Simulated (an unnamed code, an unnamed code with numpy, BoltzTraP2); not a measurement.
Entries from a set of simulations; values are calculated unless marked as measured.

```cif
data_rbbr
_symmetry_space_group_name_H-M 'Fm-3m'
_symmetry_Int_Tables_number 225
_cell_length_a 6.8540
_cell_length_b 6.8540
_cell_length_c 6.8540
_cell_angle_alpha 90.000
_cell_angle_beta 90.000
_cell_angle_gamma 90.000
_cell_volume 321.98
loop_
_atom_site_label
_atom_site_type_symbol
_atom_site_symmetry_multiplicity
_atom_site_Wyckoff_symbol
_atom_site_fract_x
_atom_site_fract_y
_atom_site_fract_z
_atom_site_occupancy
Rb1 Rb 4 a 0.00000 0.00000 0.00000 1
Br1 Br 4 b 0.50000 0.00000 0.00000 1
_calc_subject 'What limits the mobility in RbBr'
_calc_method 'DFT LDA, scalar-relativistic, plane waves, PAW'
_calc_program 'unnamed code and the unnamed code with numpy post-processing'
_calc_settings_of_one_run 'cutoff 420 eV, 6×6×6 k-mesh, fixed occupations'
_calc_cost '3 runs, 16 s in all on 2 threads of Arm Neoverse V2, shared host (the runs of this entry)'
_calc_notes 'The database entry behind the starting cell differs from later determinations by our own check (about 0.5 % short). The continuum model cannot tell whether a carrier traps itself on a few atoms, as holes do in many halides and oxides. These are closed-form models on parabolic, isotropic bands, good for trends. They leave out intervalley, optical deformation and piezoelectric scattering, so where polar coupling is weak the mobilities can be several times too high, for holes up to ten times. Semilocal functionals usually give gaps that are too small, and light masses that are too light along with them. Spin–orbit coupling is left out, which can shift and split bands of the heavier elements. The cell is held at the given size, where this functional leaves a pressure of -1.2 GPa; gaps, masses and elastic constants belong to that cell.'
_calc_electron_polaron 'α = 3.7, binding 57.7 meV, Hellwarth mobility (polar modes) 18.8 cm²/Vs at 300 K'
_calc_hole_polaron 'α = 10.9, binding 228 meV, Hellwarth mobility (polar modes) 0.147 cm²/Vs at 300 K'
```

[Launcher and loader lines and one remark on files are left out of these logs.]

[Logs are printed without paths, hosts, clocks, repeated set-up lines and the standing remarks that a program may print on its own settings, such as how far it seeks lower states.]

[Hosts, paths, dates, database ids (printed as entryN), source tags and the programs' standing remarks are cut or masked in the printed files.]
